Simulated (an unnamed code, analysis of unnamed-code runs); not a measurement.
# TaAlO4 (C2/m), nudged elastic band: V_O hop (2.5 Å) (q = +1)

How high is the barrier when O changes place in TaAlO4 (C2/m)? The case: V_O hop (2.5 Å), charge +1, in a cell of 48 host atoms with 1 O taken out.

Method: plane-wave PAW DFT, LDA; nudged elastic band between two relaxed defect structures at fixed charge in a uniform background, in the unnamed code.

This is a report of a sequence of runs, with most program output left out.

## (1) The structure

The cell holds 47 atoms: 8 Ta, 8 Al and 31 O. Cell: a = 7.420 Å, b = 11.800 Å, c = 12.622 Å, α = 35.2°, β = 95.8°, γ = 78.5°. It derives from TaAlO4 (space group C2/m). Nearest the centre at fractional (0.610, 0.562, 0.640): O20 at 1.24 Å, Al16 at 1.49 Å, Ta3 at 1.63 Å, O44 at 2.37 Å, O26 at 2.38 Å, Al10 at 2.43 Å, O36 at 2.44 Å, O39 at 2.75 Å. The cell carries charge +1.

The cell's shortest repeat is 7.4 Å.

## (2) Relaxation of the start point, charge +1

The ends come first: from an unrelaxed start the top is counted from too high an energy, and the barrier comes out too low. Small random displacements break the symmetry of the ideal sites, so that the defect can distort if it gains by it. The charge of +1 is set by the electron count, and a uniform background keeps the cell neutral. The cell holds an odd number of electrons, so the run is spin-polarised with the moment held at 1 μB.

Contents of qp1_M1.start/input.yaml:

```yaml
crystal:
  lattice:
    - [-1.95138911, 3.74990733, 6.0985647]
    - [10.10038375, 0.0, 6.1005977]
    - [12.05177286, 3.74990733, 0.00203299]
  atoms:
    - { symbol: Ta, position: [0.06302152, 0.16895866, 0.43697848] }
    - { symbol: Ta, position: [0.06302152, 0.16895866, 0.93697848] }
    - { symbol: Ta, position: [0.56302152, 0.66895866, 0.43697848] }
    - { symbol: Ta, position: [0.56302152, 0.66895866, 0.93697848] }
    - { symbol: Ta, position: [0.43697848, 0.33104134, 0.06302152] }
    - { symbol: Ta, position: [0.43697848, 0.33104134, 0.56302152] }
    - { symbol: Ta, position: [0.93697848, 0.83104134, 0.06302152] }
    - { symbol: Ta, position: [0.93697848, 0.83104134, 0.56302152] }
[... 35 atom lines left out ...]
    - { symbol: O, position: [0.56023121, 0.29760417, 0.93976879] }
    - { symbol: O, position: [0.43976879, 0.70239583, 0.06023121] }
    - { symbol: O, position: [0.93976879, 0.20239583, 0.06023121] }
    - { symbol: O, position: [0.93976879, 0.20239583, 0.56023121] }
total_charge: 1
basis:
  ecutwfc: 420
  xc_grid: 2
hamiltonian:
  xc: lda
kpoints:
  mp_grid: { grid: [1, 1, 1] }
magnetization:
  spin_polarized: true
  initial_magnetization: 1
  spin_locking: { lock_magnetization: hard }
scf:
  occupations: { method: fixed }
  max_iter: 80
output:
  forces: true
relax:
  f_tol: 0.02
  max_steps: 70
  random_displacement: { amplitude: 0.03, seed: 5821 }
```

Run with:

```bash
$ dft run input.yaml --threads 4 --pin off --max-ram 7536MiB --backend cpu --events-out ev --progress --plain --runs-dir out
```

Wall time 26 s (4 threads of Arm Neoverse V2, shared host); peak memory 0.93 GiB; 1.7 min of CPU time.

The steps of the relaxation:

| step | energy less that of the first step (eV) | largest force component (eV/Å) |
| --- | --- | --- |
| 1 | 0.0000 | 2.9044 |
| 2 | -1.0722 | 1.0764 |
| 3 | -1.0408 | 1.2011 |
| 4 | -1.3164 | 0.1675 |
| 5 | -1.3229 | 0.0366 |
| 6 | -1.3232 | 0.0101 |

Relaxation step 3 was tried and not accepted.

The atoms that moved most (Å, from the sites as typed, ahead of the random displacement, the mean shift of all atoms taken out):

| atom | dx | dy | dz | length |
| --- | --- | --- | --- | --- |
| Al16 | 0.024 | 0.122 | 0.027 | 0.127 |
| Al13 | 0.024 | -0.122 | 0.027 | 0.127 |
| Al10 | -0.018 | 0.000 | -0.123 | 0.125 |
| O44 | -0.020 | -0.063 | 0.075 | 0.100 |
| O41 | -0.020 | 0.063 | 0.074 | 0.100 |
| O26 | 0.047 | 0.000 | 0.063 | 0.079 |
| O38 | -0.047 | 0.000 | -0.062 | 0.077 |
| Ta2 | -0.027 | 0.000 | -0.058 | 0.064 |

Neighbours of O20 at the end:

| atom | distance (Å) |
| --- | --- |
| Al16 | 1.939 |
| Ta3 | 1.950 |
| Ta2 | 1.976 |
| O46 | 2.487 |
| O36 | 2.612 |
| O44 | 2.706 |
| O26 | 2.759 |
| O38 | 2.772 |
| O39 | 2.796 |
| O27 | 2.824 |

Read from the output:

| Quantity | Value |
| --- | --- |
| free energy | -98847.8585 eV |
| total moment | 1 μB |
| integral of the absolute spin density | 1.037 μB |
| spin contamination | 0.001051 |
| largest move from the ideal geometry of this structure, a common shift of the far atoms taken out | 0.1305 Å |

The relaxation gained 1.323 eV and ended with a largest force component of 0.010 eV/Å.

## (3) Relaxation of the end point, charge +1

The end point is relaxed in the same cell and settings, so that the two energies compare.

Contents of qp1_M1.end/input.yaml:

```yaml
crystal:
  lattice:
    - [-1.95138911, 3.74990733, 6.0985647]
    - [10.10038375, 0.0, 6.1005977]
    - [12.05177286, 3.74990733, 0.00203299]
  atoms:
    - { symbol: Ta, position: [0.06302152, 0.16895866, 0.43697848] }
    - { symbol: Ta, position: [0.06302152, 0.16895866, 0.93697848] }
    - { symbol: Ta, position: [0.56302152, 0.66895866, 0.43697848] }
[... 6 atom lines left out ...]
    - { symbol: Al, position: [0.31007227, 0.51089678, 0.68992773] }
[... 2 atom lines left out ...]
    - { symbol: Al, position: [0.18992773, 0.98910322, 0.31007227] }
[... 2 atom lines left out ...]
    - { symbol: Al, position: [0.68992773, 0.48910322, 0.81007227] }
    - { symbol: O, position: [0.27995597, 0.92200693, 0.22004403] }
[... 2 atom lines left out ...]
    - { symbol: O, position: [0.439673, 0.702236, 0.560327] }
[... 5 atom lines left out ...]
    - { symbol: O, position: [0.40410017, 0.46192015, 0.59589983] }
[... 9 atom lines left out ...]
    - { symbol: O, position: [0.80752488, 0.66616639, 0.69247512] }
[... 2 atom lines left out ...]
    - { symbol: O, position: [0.69247512, 0.83383361, 0.30752488] }
[... 4 atom lines left out ...]
    - { symbol: O, position: [0.56023121, 0.29760417, 0.93976879] }
[... 1 atom line left out ...]
    - { symbol: O, position: [0.93976879, 0.20239583, 0.06023121] }
    - { symbol: O, position: [0.93976879, 0.20239583, 0.56023121] }
total_charge: 1
basis:
  ecutwfc: 420
  xc_grid: 2
hamiltonian:
  xc: lda
kpoints:
  mp_grid: { grid: [1, 1, 1] }
magnetization:
  spin_polarized: true
  initial_magnetization: 1
  spin_locking: { lock_magnetization: hard }
scf:
  occupations: { method: fixed }
  max_iter: 80
output:
  forces: true
relax:
  f_tol: 0.02
  max_steps: 70
  random_displacement: { amplitude: 0.03, seed: 5821 }
```

Wall time 25 s (4 threads); peak memory 0.92 GiB; 97 s of CPU time.

Step by step:

| step | energy less that of the first step (eV) | largest force component (eV/Å) |
| --- | --- | --- |
| 1 | 0.0000 | 2.4914 |
| 2 | -0.8897 | 1.3389 |
| 3 | -1.0992 | 0.2445 |
| 4 | -1.1242 | 0.1018 |
| 5 | -1.1263 | 0.0439 |
| 6 | -1.1272 | 0.0166 |

The atoms that moved most (Å, from the sites as typed, ahead of the random displacement, the mean shift of all atoms taken out):

| atom | dx | dy | dz | length |
| --- | --- | --- | --- | --- |
| O38 | 0.017 | -0.166 | -0.024 | 0.169 |
| O39 | 0.017 | 0.166 | -0.024 | 0.169 |
| O17 | -0.123 | 0.000 | 0.070 | 0.142 |
| Al16 | 0.114 | 0.000 | 0.009 | 0.114 |
| O20 | -0.071 | 0.081 | 0.035 | 0.114 |
| O46 | -0.072 | -0.081 | 0.033 | 0.113 |
| O27 | 0.012 | -0.096 | 0.035 | 0.103 |
| O26 | 0.012 | 0.096 | 0.034 | 0.102 |

Neighbours of O20 at the end:

| atom | distance (Å) |
| --- | --- |
| Al16 | 1.888 |
| Al10 | 2.016 |
| Al13 | 2.017 |
| Ta3 | 2.057 |
| O26 | 2.498 |
| O44 | 2.548 |
| O17 | 2.572 |
| O41 | 2.594 |

Read from the output:

```yaml
free_energy: -98847.4687 eV
total_moment: 1 μB
integral_of_the_absolute_spin_density: 1.053 μB
spin_contamination: 0.001518
largest_move_from_the_ideal_geometry_of_this_structure_a_common_shift_of_the_far_atoms_taken_out: 0.1745 Å
```

The relaxation gained 1.127 eV and ended with a largest force component of 0.017 eV/Å. The end lies 0.390 eV above the start.

## (4) Nudged elastic band, charge +1

5 movable images are laid between the ends on a pair-potential path, which keeps atoms from colliding in the first guess. Each image feels the true force across the path and a spring force along it. The highest image is set to climb to the top of the path.

This step: plane-wave PAW DFT, LDA; nudged elastic band between two relaxed defect structures at fixed charge in a uniform background.

Contents of qp1_M1.neb/input.yaml:

```yaml
crystal:
  lattice:
    - [-1.95138911, 3.74990733, 6.0985647]
    - [10.10038375, 0.0, 6.1005977]
    - [12.05177286, 3.74990733, 0.00203299]
  atoms:
    - { symbol: Ta, position: [0.06402381, 0.16966892, 0.43648386] }
    - { symbol: Ta, position: [0.06020406, 0.16262625, 0.93969606] }
    - { symbol: Ta, position: [0.56605593, 0.66889333, 0.43383971] }
    - { symbol: Ta, position: [0.56336221, 0.67034235, 0.93581175] }
    - { symbol: Ta, position: [0.43776279, 0.33288888, 0.06291304] }
    - { symbol: Ta, position: [0.4355281, 0.33272352, 0.56430027] }
    - { symbol: Ta, position: [0.93570123, 0.82943435, 0.06412832] }
    - { symbol: Ta, position: [0.93690121, 0.83374015, 0.56205641] }
    - { symbol: Al, position: [0.31030876, 0.5114103, 0.19022522] }
    - { symbol: Al, position: [0.30232966, 0.49876292, 0.69750993] }
    - { symbol: Al, position: [0.81026188, 0.01000718, 0.18960432] }
    - { symbol: Al, position: [0.80960179, 0.01212435, 0.68951317] }
    - { symbol: Al, position: [0.17459487, 1.00926951, 0.29282857] }
    - { symbol: Al, position: [0.19008069, 0.9887975, 0.80976358] }
    - { symbol: Al, position: [0.68963971, 0.48759214, 0.31018504] }
    - { symbol: Al, position: [0.70704389, 0.47681616, 0.82527934] }
    - { symbol: O, position: [0.2828385, 0.92356579, 0.22209784] }
    - { symbol: O, position: [0.28073354, 0.92230554, 0.71910779] }
    - { symbol: O, position: [0.78085362, 0.42070795, 0.21897432] }
    - { symbol: O, position: [0.77780223, 0.42861266, 0.71704237] }
    - { symbol: O, position: [0.2190242, 0.57892875, 0.28198198] }
    - { symbol: O, position: [0.21606911, 0.57282338, 0.78375617] }
    - { symbol: O, position: [0.7221436, 0.07807331, 0.27768104] }
    - { symbol: O, position: [0.71786789, 0.08011262, 0.78079778] }
    - { symbol: O, position: [0.40490328, 0.46149838, 0.09661883] }
    - { symbol: O, position: [0.40644993, 0.47019332, 0.59340148] }
    - { symbol: O, position: [0.90478648, 0.96401635, 0.09505284] }
    - { symbol: O, position: [0.90317215, 0.96322491, 0.59488822] }
    - { symbol: O, position: [0.09996652, 0.03295057, 0.40795091] }
    - { symbol: O, position: [0.0953446, 0.03619585, 0.90452808] }
    - { symbol: O, position: [0.59606766, 0.53729099, 0.40382677] }
    - { symbol: O, position: [0.59192691, 0.5409872, 0.89991674] }
    - { symbol: O, position: [0.31375226, 0.16019259, 0.19801531] }
    - { symbol: O, position: [0.3068074, 0.1676062, 0.69308155] }
    - { symbol: O, position: [0.80687295, 0.66488776, 0.1929507] }
    - { symbol: O, position: [0.80181814, 0.67211431, 0.68609421] }
    - { symbol: O, position: [0.192064, 0.33509408, 0.30719285] }
    - { symbol: O, position: [0.19018177, 0.32635253, 0.80967886] }
    - { symbol: O, position: [0.69463615, 0.83534294, 0.30522518] }
    - { symbol: O, position: [0.69259714, 0.83457271, 0.80771051] }
    - { symbol: O, position: [0.07462742, 0.79575814, 0.44214026] }
    - { symbol: O, position: [0.05958992, 0.79719979, 0.94024279] }
    - { symbol: O, position: [0.55918774, 0.29793816, 0.44063483] }
    - { symbol: O, position: [0.55771167, 0.31269846, 0.92519941] }
    - { symbol: O, position: [0.43955205, 0.70233789, 0.06044499] }
    - { symbol: O, position: [0.93794972, 0.20253949, 0.06192909] }
    - { symbol: O, position: [0.93939985, 0.20249559, 0.56028152] }
total_charge: 1
basis:
  ecutwfc: 420
  xc_grid: 2
hamiltonian:
  xc: lda
kpoints:
  mp_grid: { grid: [1, 1, 1] }
magnetization:
  spin_polarized: true
  initial_magnetization: 1
  spin_locking: { lock_magnetization: hard }
scf:
  occupations: { method: fixed }
  max_iter: 80
output:
  forces: true
neb:
  images: 5
  f_tol: 0.05
  climbing: true
  initial_path: idpp
  max_iterations: 45
  order_check: false
  final_atoms:
    - { symbol: Ta, position: [0.06438952, 0.16874255, 0.43631898] }
    - { symbol: Ta, position: [0.06145801, 0.16871337, 0.93602106] }
    - { symbol: Ta, position: [0.56470069, 0.66546059, 0.43925779] }
[... 6 atom lines left out ...]
    - { symbol: Al, position: [0.31120162, 0.50732566, 0.69148264] }
[... 5 atom lines left out ...]
    - { symbol: Al, position: [0.68695737, 0.49465414, 0.8137045] }
    - { symbol: O, position: [0.29107718, 0.92358169, 0.20963397] }
[... 2 atom lines left out ...]
    - { symbol: O, position: [0.45702986, 0.69176662, 0.56529452] }
[... 5 atom lines left out ...]
    - { symbol: O, position: [0.41988332, 0.45293424, 0.60629158] }
[... 5 atom lines left out ...]
    - { symbol: O, position: [0.59408011, 0.53733864, 0.90662591] }
[... 3 atom lines left out ...]
    - { symbol: O, position: [0.81179055, 0.66210502, 0.68889073] }
[... 2 atom lines left out ...]
    - { symbol: O, position: [0.71341066, 0.81002959, 0.33158795] }
[... 4 atom lines left out ...]
    - { symbol: O, position: [0.56082052, 0.29557379, 0.93984509] }
[... 1 atom line left out ...]
    - { symbol: O, position: [0.93539461, 0.21340322, 0.04365329] }
    - { symbol: O, position: [0.939523, 0.20034266, 0.56119248] }
```

Run time: 6.4 min. Hardware: 4 threads; peak memory 3 GiB; 18 min of CPU time.

Images along the path:

| image | path (Å) | energy (eV) | O20: x, y, z (Å) |
| --- | --- | --- | --- |
| 0 | 0.000 | 0.0000 | 11.453, 5.606, 7.360 |
| 1 | 0.449 | 0.2429 | 11.634, 5.461, 7.360 |
| 2 | 0.899 | 1.2481 | 11.891, 5.170, 7.333 |
| 3 | 1.349 | 1.6766 | 12.130, 4.851, 7.305 |
| 4 | 1.902 | 1.3430 | 12.476, 4.482, 7.209 |
| 5 | 2.455 | 0.6884 | 12.752, 4.135, 7.073 |
| 6 | 3.008 | 0.3898 | 12.908, 3.834, 7.009 |

Read from the output:

```
free energy                           : -98846.1819 eV
total moment                          : 1 μB
integral of the absolute spin density : 1.077 μB
spin contamination                    : 0.001502
barrier forward                       : 1.677 eV
barrier backward                      : 1.287 eV
end less start                        : 0.3898 eV
hop length                            : 2.320 Å
```

Track of the atom that was set to move:

| image | x (Å) | y (Å) | z (Å) | nearest neighbour | distance (Å) |
| --- | --- | --- | --- | --- | --- |
| 0 | 11.45 | 5.606 | 7.36 | Al | 1.939 |
| 1 | 11.63 | 5.461 | 7.36 | Al | 1.85 |
| 2 | 11.89 | 5.17 | 7.333 | Al | 1.747 |
| 3 | 12.13 | 4.851 | 7.305 | Al | 1.717 |
| 4 | 12.48 | 4.482 | 7.209 | Al | 1.721 |
| 5 | 12.75 | 4.135 | 7.073 | Al | 1.786 |
| 6 | 12.91 | 3.834 | 7.009 | Al | 1.888 |

The band met its tolerance of 0.05 eV/Å after 9 iterations, with image 3 on top (the start counts as 0). O20, which moves farthest between the ends, has 1 Al at 1.94 Å and 2 Ta at 1.95 to 1.98 Å nearest at the start and 1 Al at 1.72 Å and 1 Ta at 1.81 Å at the top.

## (5) Single point at the start point, PBEsol

Three single points with PBEsol show how much the barrier depends on that choice; lattice and path are kept. The start is shown; top and end are run alike.

This step: plane-wave PAW DFT, PBEsol; single point of a defect supercell on a structure of the LDA path.

Contents of qp1_M1.start.pbesol/input.yaml:

```yaml
crystal:
  lattice:
    - [-1.95138911, 3.74990733, 6.0985647]
    - [10.10038375, 0.0, 6.1005977]
    - [12.05177286, 3.74990733, 0.00203299]
  atoms:
    - { symbol: Ta, position: [0.06402381, 0.16966892, 0.43648386] }
    - { symbol: Ta, position: [0.06020406, 0.16262625, 0.93969606] }
    - { symbol: Ta, position: [0.56605593, 0.66889333, 0.43383971] }
[... 6 atom lines left out ...]
    - { symbol: Al, position: [0.30232966, 0.49876292, 0.69750993] }
[... 5 atom lines left out ...]
    - { symbol: Al, position: [0.70704389, 0.47681616, 0.82527934] }
    - { symbol: O, position: [0.2828385, 0.92356579, 0.22209784] }
[... 2 atom lines left out ...]
    - { symbol: O, position: [0.77780223, 0.42861266, 0.71704237] }
[... 5 atom lines left out ...]
    - { symbol: O, position: [0.40644993, 0.47019332, 0.59340148] }
[... 5 atom lines left out ...]
    - { symbol: O, position: [0.59192691, 0.5409872, 0.89991674] }
[... 3 atom lines left out ...]
    - { symbol: O, position: [0.80181814, 0.67211431, 0.68609421] }
[... 2 atom lines left out ...]
    - { symbol: O, position: [0.69463615, 0.83534294, 0.30522518] }
[... 4 atom lines left out ...]
    - { symbol: O, position: [0.55771167, 0.31269846, 0.92519941] }
[... 1 atom line left out ...]
    - { symbol: O, position: [0.93794972, 0.20253949, 0.06192909] }
    - { symbol: O, position: [0.93939985, 0.20249559, 0.56028152] }
total_charge: 1
basis:
  ecutwfc: 420
  xc_grid: 2
hamiltonian:
  xc: pbesol
kpoints:
  mp_grid: { grid: [1, 1, 1] }
magnetization:
  spin_polarized: true
  initial_magnetization: 1
  spin_locking: { lock_magnetization: hard }
scf:
  occupations: { method: fixed }
  max_iter: 80
output:
  forces: true
  eigenvalues: true
checkpoint:
  write: "../qp1_M1.start.pbesol.run"
  compress: false
  write_wavefunctions: false
  write_every: 100000
```

The job ended after 9.3 s (4 threads; peak memory 1.1 GiB; 36 s of CPU time).

Read from the output:

* free energy: -100103.0120 eV
* total moment: 1 μB
* integral of the absolute spin density: 1.052 μB
* spin contamination: 0.001965

## (6) Barrier from single points, PBEsol

Analysis of the runs above: barrier from PBEsol single points on the LDA path.

It gives:

| Quantity | Value |
| --- | --- |
| barrier forward | 1.839 eV |
| barrier backward | 1.555 eV |
| end less start | 0.2833 eV |

This gives 1.839 eV against the band's 1.677 eV.

## (7) Summary of results

| Quantity | Value |
| --- | --- |
| barrier forward | 1.68 eV |
| barrier backward | 1.29 eV |
| end less start | 0.39 eV |
| hop length | 2.32 Å |
| band iterations, as the log counts them | 9 |
| barrier from single points, PBEsol | 1.84 eV |

What this shows: The top of the band lies 1.68 eV above the start and 1.29 eV above the end. The ends differ by 0.39 eV, so they aren't like places or like states; the smaller barrier is only the way out of the higher one. With an assumed prefactor of 1e13 per second it gives one hop a second along this one path at about 650 K; whether such hops link up through the crystal wasn't checked. At the top O20 stands 1.72 Å from its nearest Al, 0.22 Å closer than at the start. Across functionals on this path (LDA 1.677 and PBEsol 1.839 eV) the forward values spread by 0.162 eV. The order of the top as a saddle was not checked for all atoms, so a bent path could be lower. No image-charge correction is applied; it largely cancels along a path if the charge stays localised alike. Keep in mind: sampling at the zone centre alone can move energies of charged and open-shell states by tenths of an eV or more in cells of this size; periodic copies of the defect are only 7.4 Å apart; LDA makes the gap too small and tends to spread out bound carriers; spin–orbit coupling, which can matter with heavy atoms, is left out.

[Logs are printed without paths, hosts, clocks, repeated set-up lines and the standing remarks that a program may print on its own settings, such as how far it seeks lower states.]

[Hosts, paths, dates, database ids (printed as entryN), source tags and the programs' standing remarks are cut or masked in the printed files.]
